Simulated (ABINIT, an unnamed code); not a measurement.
## A GW run on TlCl (Pm-3m) in ABINIT, with inputs changed

A base run on TlCl (Pm-3m), then changed inputs.

Method: PBE and many-body steps on it, plane waves, in ABINIT 10.8.3.

The database entry behind the starting cell differs from later determinations by our own check (0.1 to 0.3 % short, probably kX units), so it need not match the best structure at ambient conditions.

### Step 1. The structure

Symmetry: Pm-3m, No. 221, cubic system. The conventional cell has a = 3.834 Å, b = 3.834 Å, c = 3.834 Å, α = 90.00°, β = 90.00°, γ = 90.00°. Tl has 8 Cl at 3.32 Å nearest. Nearest to Cl lie 8 Tl at 3.32 Å. Farther neighbours and most contacts between anions are not listed.

The cell and positions come from the Crystallography Open Database and are kept as given unless a step says otherwise. Spin-orbit coupling is left out unless a step names it.

### Step 2. Screening, 4×4×4 mesh, 82 bands, screening to 141.5 eV

This step: ABINIT 10.8.3; RPA screening on PBE, plane waves, norm-conserving pseudopotentials.

The RPA dielectric matrix is built and inverted for each q.

run.abi

```
acell 3*1.0 Angstrom
rprim 
  3.834000000000 0.000000000000 0.000000000000
  0.000000000000 3.834000000000 0.000000000000
  0.000000000000 0.000000000000 3.834000000000
ntypat 2
znucl 81 17
natom 2
typat 1 2
xred 
  0.000000000000 0.000000000000 0.000000000000
  0.500000000000 0.500000000000 0.500000000000
pp_dirpath "pseudos"
pseudos "Tl.upf, Cl.upf"
ecut 34
ngkpt 4 4 4
nshiftk 1
shiftk 0 0 0
kptopt 1
chksymbreak 0
istwfk *1
occopt 1
irdwfk 1
optdriver 3
nband 82
ecuteps 5.2
inclvkb 2
awtr 1
symchi 1
indata_prefix "in"
outdata_prefix "out"
tmpdata_prefix "tmp"
```

Command:

```console
$ OMP_NUM_THREADS=1 mpirun -n 4 abinit run.abi > log
```

What it wrote:

```text
.Version 10.8.3 of ABINIT. v10.8.2 released Aug 2026.

 Symmetries : space group Pm -3 m (#221); Bravais cP (primitive cubic)
[... echo of the input left out ...]
== DATASET  1 ==================================================================
-   mpi_nproc: 4, omp_nthreads: 1 (-1 if OMP is not activated)

--- !DatasetInfo
iteration_state: {dtset: 1, }
dimensions: {natom: 2, nkpt: 10, mband: 82, nsppol: 1, nspinor: 1, nspden: 1, mpw: 3695, }
cutoff_energies: {ecut:  34.0, pawecutdg:  -1.0, }
electrons: {nelect:   2.80000000E+01, charge:   0.00000000E+00, occopt:   1.00000000E+00, tsmear:   1.00000000E-02, }

 SCREENING: Calculation of the susceptibility and dielectric matrices

 Based on a program developped by R.W. Godby, V. Olevano, G. Onida, and L. Reining.
 Incorporated in ABINIT by V. Olevano, G.-M. Rignanese, and M. Torrent.
.Using double precision arithmetic ; gwpc =  8

[... cell and pseudopotentials left out ...]
--------------------------------------------------------------------------------

 ==== K-mesh for the wavefunctions ====
 Number of points in the irreducible wedge :    10
[... list of points left out ...]
 Together with 48 symmetry operations and time-reversal symmetry
 yields    64 points in the full Brillouin Zone.

 ==== Q-mesh for the screening function ====
 Number of points in the irreducible wedge :    10
[... list of points left out ...]
 Together with 48 symmetry operations and time-reversal symmetry
 yields    64 points in the full Brillouin Zone.

 setmesh: FFT mesh size selected  =    27x   27x   27
          total number of points  =        19683

 vcoul_init : cutoff-mode = AUXILIARY_FUNCTION
 q-points for optical limit:   1
     1)      0.000010    0.000020    0.000030

- screening: taking advantage of time-reversal symmetry
- Maximum band index for partially occupied states nbvw = 14
- Remaining bands to be divided among processors   nbcw = 68
- Number of bands treated by each node ~17

 Number of electrons calculated from density =   28.0000; Expected =   28.0000
 average of density, n =  0.073622
 r_s =    1.4801
 omega_plasma =   26.1733 [eV]

 calculating chi0 at frequencies [eV] :
  1    0.000000E+00    0.000000E+00
  2    0.000000E+00    2.617328E+01

--------------------------------------------------------------------------------
  q-point number  1        q = ( 0.000000, 0.000000, 0.000000) [r.l.u.]
--------------------------------------------------------------------------------
[... chi0 elements left out ...]
 For q-point:  0.000010 0.000020 0.000030
  dielectric constant =   5.5092
  dielectric constant without local fields =   6.4495

  Average fulfillment of the sum rule on Im[epsilon] for q-point    1 :     61.50  [%]
[... wings left out ...]
  q-point number  2        q = ( 0.250000, 0.000000, 0.000000) [r.l.u.]
--------------------------------------------------------------------------------
[... chi0 elements left out ...]
  Average fulfillment of the sum rule on Im[epsilon] for q-point    2 :     78.46  [%]

 [... 8 further q-points ...]
```

It took 30 s on 4 MPI ranks of Arm Neoverse V1, shared host; peak memory 0.8 GiB; 2 min of CPU time.

This step gave:

```yaml
eps_infinity_with_local_fields_on_this_mesh_along_the_program_s_q_direction: 5.509
the_same_without_local_fields: 6.449
plasma_frequency: 26.17 eV
plane_waves_in_the_screening_matrix: 203
```

Local fields lower ε∞ by 15 %. On a Γ-centred mesh this coarse the value itself is usually too large, while a short band sum pulls it down.

### Step 3. Base

The self-energy is evaluated for the states that the input lists, and the levels follow from it, in one-shot runs by the linearised quasiparticle equation.

This step: G0W0 on PBE, plane waves, norm-conserving pseudopotentials.

run.abi, as its differences from that of step 2:

```diff
@@ -23,8 +23,17 @@
 irdwfk 1
-optdriver 3
+optdriver 4
 nband 82
+gwcalctyp 0
+ecutsigx 34
+symsigma 1
+nkptgw 2
+kptgw 
+  0.5000000000 0.0000000000 0.0000000000
+  0.0000000000 0.0000000000 0.0000000000
+bdgw 
+  12 17
+  12 16
 ecuteps 5.2
-inclvkb 2
-awtr 1
-symchi 1
+irdscr 1
+ppmodel 1
 indata_prefix "in"
```

What it wrote:

```text
.Version 10.8.3 of ABINIT. v10.8.2 released Aug 2026.

 Symmetries : space group Pm -3 m (#221); Bravais cP (primitive cubic)
[... echo of the input left out ...]
== DATASET  1 ==================================================================
-   mpi_nproc: 4, omp_nthreads: 1 (-1 if OMP is not activated)

--- !DatasetInfo
iteration_state: {dtset: 1, }
dimensions: {natom: 2, nkpt: 10, mband: 82, nsppol: 1, nspinor: 1, nspden: 1, mpw: 3695, }
cutoff_energies: {ecut:  34.0, pawecutdg:  -1.0, }
electrons: {nelect:   2.80000000E+01, charge:   0.00000000E+00, occopt:   1.00000000E+00, tsmear:   1.00000000E-02, }

 SIGMA: Calculation of the GW corrections

 Based on a program developped by R.W. Godby, V. Olevano, G. Onida, and L. Reining.
 Incorporated in ABINIT by V. Olevano, G.-M. Rignanese, and M. Torrent.
.Using double precision arithmetic ; gwpc =  8

[... cell and pseudopotentials left out ...]
--------------------------------------------------------------------------------

 ==== K-mesh for the wavefunctions ====
 Number of points in the irreducible wedge :    10
[... list of points left out ...]
 Together with 48 symmetry operations and time-reversal symmetry
 yields    64 points in the full Brillouin Zone.

 ==== Q-mesh for screening function ====
 Number of points in the irreducible wedge :    10
[... list of points left out ...]
 Together with 48 symmetry operations and time-reversal symmetry
 yields    64 points in the full Brillouin Zone.

 vcoul_init : cutoff-mode = AUXILIARY_FUNCTION
 q-points for optical limit:   1
     1)      0.000010    0.000020    0.000030
 setmesh: FFT mesh size selected  =    40x   40x   40
          total number of points  =        64000

 Number of electrons calculated from density =   28.0000; Expected =   28.0000
 average of density, n =  0.073622
 r_s =    1.4801
 omega_plasma =   26.1733 [eV]

 === KS Band Gaps ===
  >>>> For spin  1
   Minimum direct gap =   2.0816 [eV], located at k-point      :   0.5000  0.0000  0.0000
   Fundamental gap    =   2.0816 [eV], Top of valence bands at :   0.5000  0.0000  0.0000
                                       Bottom of conduction at :   0.5000  0.0000  0.0000
 SIGMA fundamental parameters:
 PLASMON POLE MODEL  1
 number of plane-waves for SigmaX                 3695
 number of plane-waves for SigmaC and W            203
 number of plane-waves for wavefunctions          3695
 number of bands                                    82
 number of independent spin polarizations            1
 number of spinorial components                      1
 number of k-points in IBZ                          10
 number of q-points in IBZ                          10
 number of symmetry operations                      48
 number of k-points in BZ                           64
 number of q-points in BZ                           64
 number of frequencies for dSigma/dE                 9
 frequency step for dSigma/dE [eV]                0.25
 number of omega for Sigma on real axis              0
 max omega for Sigma on real axis  [eV]           0.00
 zcut for avoiding poles [eV]                     0.10

 EPSILON^-1 parameters (SCR file):
 dimension of the eps^-1 matrix on file            203
 dimension of the eps^-1 matrix used               203
 number of plane-waves for wavefunctions          3695
 number of bands                                    82
 number of q-points in IBZ                          10
 number of frequencies                               2
 number of real frequencies                          1
 number of imag frequencies                          1

 matrix elements of self-energy operator (all in [eV])

 Perturbative Calculation

--- !SelfEnergy_ee
iteration_state: {dtset: 1, }
kpoint     : [   0.500,    0.000,    0.000, ]
spin       : 1
KS_gap     :    2.082
QP_gap     :    3.224
Delta_QP_KS:    1.142
data: !SigmaeeData |
     Band     E0 <VxcDFT>   SigX SigC(E0)      Z dSigC/dE  Sig(E)    E-E0       E
       12   3.031 -14.475 -18.756   3.091   0.779  -0.283 -15.402  -0.927   2.104
       13   3.031 -14.475 -18.756   3.091   0.779  -0.283 -15.402  -0.927   2.104
       14   4.127 -14.751 -17.532   1.825   0.798  -0.253 -15.514  -0.763   3.365
       15   6.209  -9.276  -5.793  -3.028   0.834  -0.200  -8.897   0.379   6.588
       16  10.684 -10.266  -5.606  -3.672   0.827  -0.210  -9.449   0.817  11.500
       17  10.684 -10.266  -5.606  -3.672   0.827  -0.210  -9.449   0.817  11.500

--- !SelfEnergy_ee
iteration_state: {dtset: 1, }
kpoint     : [   0.000,    0.000,    0.000, ]
spin       : 1
KS_gap     :    9.325
QP_gap     :   10.729
Delta_QP_KS:    1.403
data: !SigmaeeData |
     Band     E0 <VxcDFT>   SigX SigC(E0)      Z dSigC/dE  Sig(E)    E-E0       E
       12   2.600 -13.758 -18.142   3.126   0.779  -0.284 -14.737  -0.980   1.621
       13   2.600 -13.758 -18.142   3.126   0.779  -0.284 -14.737  -0.980   1.621
       14   2.600 -13.758 -18.142   3.126   0.779  -0.284 -14.737  -0.980   1.621
       15  11.926  -8.940  -4.482  -3.947   0.828  -0.207  -8.517   0.423  12.349
       16  11.926  -8.940  -4.482  -3.947   0.828  -0.207  -8.517   0.423  12.349

== END DATASET(S) ==============================================================
================================================================================

 -outvars: echo values of variables after computation  --------
           etotal      0.0000000000E+00
            nband          82
             nkpt          10
          spgroup         221
 [... the other variables as echoed above ...]

 Calculation completed.
```

Run time: 10 s. Hardware: 4 MPI ranks; peak memory 0.76 GiB; 41 s of CPU time.

Numbers from this step:

```yaml
g0w0_gap_on_the_points_computed: 3.223 eV
starting_gap_on_the_mesh: 2.082 eV
k_of_the_valence_top: 0.5, 0, 0
k_of_the_conduction_bottom: 0.5, 0, 0
z_at_the_valence_top: 0.798
z_at_the_conduction_bottom: 0.834
least_direct_g0w0_gap_on_the_computed_points: 3.223 eV
```

The gap on the mesh goes from 2.08 eV to 3.22 eV, a correction of +1.14 eV.

### Step 4. Smaller part of the screening matrix

run.abi, as its differences from that of step 3:

```diff
@@ -35,3 +35,3 @@
   12 16
-ecuteps 5.2
+ecuteps 2.6
 irdscr 1
```

What it wrote:

```text
.Version 10.8.3 of ABINIT. v10.8.2 released Aug 2026.

 Symmetries : space group Pm -3 m (#221); Bravais cP (primitive cubic)
[... echo of the input left out ...]
== DATASET  1 ==================================================================
-   mpi_nproc: 4, omp_nthreads: 1 (-1 if OMP is not activated)

--- !DatasetInfo
iteration_state: {dtset: 1, }
dimensions: {natom: 2, nkpt: 10, mband: 82, nsppol: 1, nspinor: 1, nspden: 1, mpw: 3695, }
cutoff_energies: {ecut:  34.0, pawecutdg:  -1.0, }
electrons: {nelect:   2.80000000E+01, charge:   0.00000000E+00, occopt:   1.00000000E+00, tsmear:   1.00000000E-02, }

 SIGMA: Calculation of the GW corrections

 Based on a program developped by R.W. Godby, V. Olevano, G. Onida, and L. Reining.
 Incorporated in ABINIT by V. Olevano, G.-M. Rignanese, and M. Torrent.
.Using double precision arithmetic ; gwpc =  8

[... cell and pseudopotentials left out ...]
--------------------------------------------------------------------------------

 ==== K-mesh for the wavefunctions ====
 Number of points in the irreducible wedge :    10
[... list of points left out ...]
 Together with 48 symmetry operations and time-reversal symmetry
 yields    64 points in the full Brillouin Zone.

 ==== Q-mesh for screening function ====
 Number of points in the irreducible wedge :    10
[... list of points left out ...]
 Together with 48 symmetry operations and time-reversal symmetry
 yields    64 points in the full Brillouin Zone.

 vcoul_init : cutoff-mode = AUXILIARY_FUNCTION
 q-points for optical limit:   1
     1)      0.000010    0.000020    0.000030
 setmesh: FFT mesh size selected  =    40x   40x   40
          total number of points  =        64000

 Number of electrons calculated from density =   28.0000; Expected =   28.0000
[...]
number of omega for Sigma on real axis              0
 max omega for Sigma on real axis  [eV]           0.00
 zcut for avoiding poles [eV]                     0.10

 EPSILON^-1 parameters (SCR file):
 dimension of the eps^-1 matrix on file            203
 dimension of the eps^-1 matrix used                81
 number of plane-waves for wavefunctions          3695
 number of bands                                    82
 number of q-points in IBZ                          10
 number of frequencies                               2
 number of real frequencies                          1
 number of imag frequencies                          1

 matrix elements of self-energy operator (all in [eV])

 Perturbative Calculation

--- !SelfEnergy_ee
iteration_state: {dtset: 1, }
kpoint     : [   0.500,    0.000,    0.000, ]
spin       : 1
KS_gap     :    2.082
QP_gap     :    3.136
Delta_QP_KS:    1.054
data: !SigmaeeData |
     Band     E0 <VxcDFT>   SigX SigC(E0)      Z dSigC/dE  Sig(E)    E-E0       E
       12   3.031 -14.475 -18.756   3.168   0.786  -0.272 -15.349  -0.874   2.157
       13   3.031 -14.475 -18.756   3.168   0.786  -0.272 -15.349  -0.874   2.157
       14   4.127 -14.751 -17.532   1.925   0.803  -0.245 -15.438  -0.687   3.440
[...]
--- !SelfEnergy_ee
iteration_state: {dtset: 1, }
kpoint     : [   0.000,    0.000,    0.000, ]
spin       : 1
KS_gap     :    9.325
QP_gap     :   10.659
Delta_QP_KS:    1.334
data: !SigmaeeData |
     Band     E0 <VxcDFT>   SigX SigC(E0)      Z dSigC/dE  Sig(E)    E-E0       E
[...]
15  11.926  -8.940  -4.482  -3.981   0.829  -0.206  -8.545   0.395  12.321
       16  11.926  -8.940  -4.482  -3.981   0.829  -0.206  -8.545   0.395  12.321

== END DATASET(S) ==============================================================
================================================================================

 -outvars: echo values of variables after computation  --------
           etotal      0.0000000000E+00
            nband          82
             nkpt          10
          spgroup         221
 [... the other variables as echoed above ...]

 Calculation completed.
```

Wall time 5 s (4 MPI ranks); peak memory 0.66 GiB.

Numbers from this step:

| Quantity | Value |
| --- | --- |
| G0W0 gap on the points computed | 3.136 eV |
| starting gap on the mesh | 2.082 eV |
| k of the valence top | 0.5, 0, 0 |
| k of the conduction bottom | 0.5, 0, 0 |
| Z at the valence top | 0.803 |
| Z at the conduction bottom | 0.835 |
| least direct G0W0 gap on the computed points | 3.136 eV |

### Step 5. Screening cutoff above the file's

run.abi, as its differences from that of step 4:

```diff
@@ -35,3 +35,3 @@
   12 16
-ecuteps 2.6
+ecuteps 20.8
 irdscr 1
```

What it wrote:

```text
.Version 10.8.3 of ABINIT. v10.8.2 released Aug 2026.

 Symmetries : space group Pm -3 m (#221); Bravais cP (primitive cubic)
[... echo of the input left out ...]
== DATASET  1 ==================================================================
-   mpi_nproc: 4, omp_nthreads: 1 (-1 if OMP is not activated)

--- !DatasetInfo
iteration_state: {dtset: 1, }
dimensions: {natom: 2, nkpt: 10, mband: 82, nsppol: 1, nspinor: 1, nspden: 1, mpw: 3695, }
cutoff_energies: {ecut:  34.0, pawecutdg:  -1.0, }
electrons: {nelect:   2.80000000E+01, charge:   0.00000000E+00, occopt:   1.00000000E+00, tsmear:   1.00000000E-02, }

 SIGMA: Calculation of the GW corrections

 Based on a program developped by R.W. Godby, V. Olevano, G. Onida, and L. Reining.
 Incorporated in ABINIT by V. Olevano, G.-M. Rignanese, and M. Torrent.
.Using double precision arithmetic ; gwpc =  8

[... cell and pseudopotentials left out ...]
--------------------------------------------------------------------------------

 ==== K-mesh for the wavefunctions ====
 Number of points in the irreducible wedge :    10
[... list of points left out ...]
 Together with 48 symmetry operations and time-reversal symmetry
 yields    64 points in the full Brillouin Zone.

 ==== Q-mesh for screening function ====
 Number of points in the irreducible wedge :    10
[... list of points left out ...]
 Together with 48 symmetry operations and time-reversal symmetry
 yields    64 points in the full Brillouin Zone.

 vcoul_init : cutoff-mode = AUXILIARY_FUNCTION
 q-points for optical limit:   1
     1)      0.000010    0.000020    0.000030
 setmesh: FFT mesh size selected  =    40x   40x   40
          total number of points  =        64000

 Number of electrons calculated from density =   28.0000; Expected =   28.0000
[...]
number of omega for Sigma on real axis              0
 max omega for Sigma on real axis  [eV]           0.00
 zcut for avoiding poles [eV]                     0.10

 EPSILON^-1 parameters (SCR file):
 dimension of the eps^-1 matrix on file            203
 dimension of the eps^-1 matrix used               203
 number of plane-waves for wavefunctions          3695
 number of bands                                    82
 number of q-points in IBZ                          10
 number of frequencies                               2
 number of real frequencies                          1
 number of imag frequencies                          1

 matrix elements of self-energy operator (all in [eV])

 Perturbative Calculation

--- !SelfEnergy_ee
iteration_state: {dtset: 1, }
kpoint     : [   0.500,    0.000,    0.000, ]
spin       : 1
KS_gap     :    2.082
QP_gap     :    3.224
Delta_QP_KS:    1.142
data: !SigmaeeData |
     Band     E0 <VxcDFT>   SigX SigC(E0)      Z dSigC/dE  Sig(E)    E-E0       E
       12   3.031 -14.475 -18.756   3.091   0.779  -0.283 -15.402  -0.927   2.104
       13   3.031 -14.475 -18.756   3.091   0.779  -0.283 -15.402  -0.927   2.104
       14   4.127 -14.751 -17.532   1.825   0.798  -0.253 -15.514  -0.763   3.365
[...]
--- !SelfEnergy_ee
iteration_state: {dtset: 1, }
kpoint     : [   0.000,    0.000,    0.000, ]
spin       : 1
KS_gap     :    9.325
QP_gap     :   10.729
Delta_QP_KS:    1.403
data: !SigmaeeData |
     Band     E0 <VxcDFT>   SigX SigC(E0)      Z dSigC/dE  Sig(E)    E-E0       E
[...]
15  11.926  -8.940  -4.482  -3.947   0.828  -0.207  -8.517   0.423  12.349
       16  11.926  -8.940  -4.482  -3.947   0.828  -0.207  -8.517   0.423  12.349

== END DATASET(S) ==============================================================
================================================================================

 -outvars: echo values of variables after computation  --------
           etotal      0.0000000000E+00
            nband          82
             nkpt          10
          spgroup         221
 [... the other variables as echoed above ...]

 Calculation completed.
```

Elapsed: 11 s, on 4 MPI ranks; peak memory 0.76 GiB; 42 s of CPU time.

The run ended normally, though the input holds a fault or crude settings.

The fault put into this input: screening cutoff above the file's. It printed a gap of 3.22 eV, the value of the sound run: the program fell back on what its files hold, so an unchanged gap is no proof of convergence.

### Step 6. Side by side

Times are wall times on 4 MPI ranks of Arm Neoverse V1, shared host, good to a factor of about two. A run's time includes the screening step that it read.

```csv
run,mesh,bands,screening cutoff (eV),DFT gap (eV),gap on the mesh (eV),direct (eV),ε∞ used,time
base,4×4×4,82,141.5,2.082,3.223,3.223,5.51,40 s
smaller part of the screening matrix,4×4×4,82,70.7,2.082,3.136,3.136,5.51,35 s
```

### Step 7. What came out

```
base                                 : 3.223 eV
smaller part of the screening matrix : 3.136 eV
known limits                         : not at the basis limit; no spin-orbit coupling; coarse k mesh
```

Smaller part of the screening matrix: −0.087 eV against base (keys changed: ecuteps). Bands and cutoff are finite, so the gap is not at the basis limit. The miss can reach some tenths of an eV and take either sign; the mesh is an error of its own. In the G0W0 runs levels were corrected at 2 k points alone, so a gap called «on the mesh» is the least over those, and an edge elsewhere would be missed. The 4×4×4 mesh is coarse for this cell, which bears on the long-range parts of exchange and screening. Where an edge is built on 6p states of lead, bismuth or thallium, scalar-relativistic gaps usually stand too wide, by a few tenths to over one eV. The many-body steps are scalar-relativistic: spin-orbit coupling is not in them.

[Paths, hosts, dates, memory and timing lines, banners, echoed tables and standing remarks are left out of the program output.]

[Logs are printed without paths, hosts, clocks, repeated set-up lines and the standing remarks that a program may print on its own settings, such as how far it seeks lower states.]

[Runs of the session that timed out or met a known fault of the program may be left out.]

[Hosts, paths, dates, database ids (printed as entryN), source tags and the programs' standing remarks are cut or masked in the printed files.]

[G0W0 gaps are taken among the corrected bands and points alone; a level outside them can change the order at an edge.]

[Where the unnamed code stands beside ABINIT at settings called matched, ABINIT's density can come from a denser mesh and the files from another edition; pairs whose starting gaps differed by over 0.03 eV were left out, so agreement reads better than it is.]
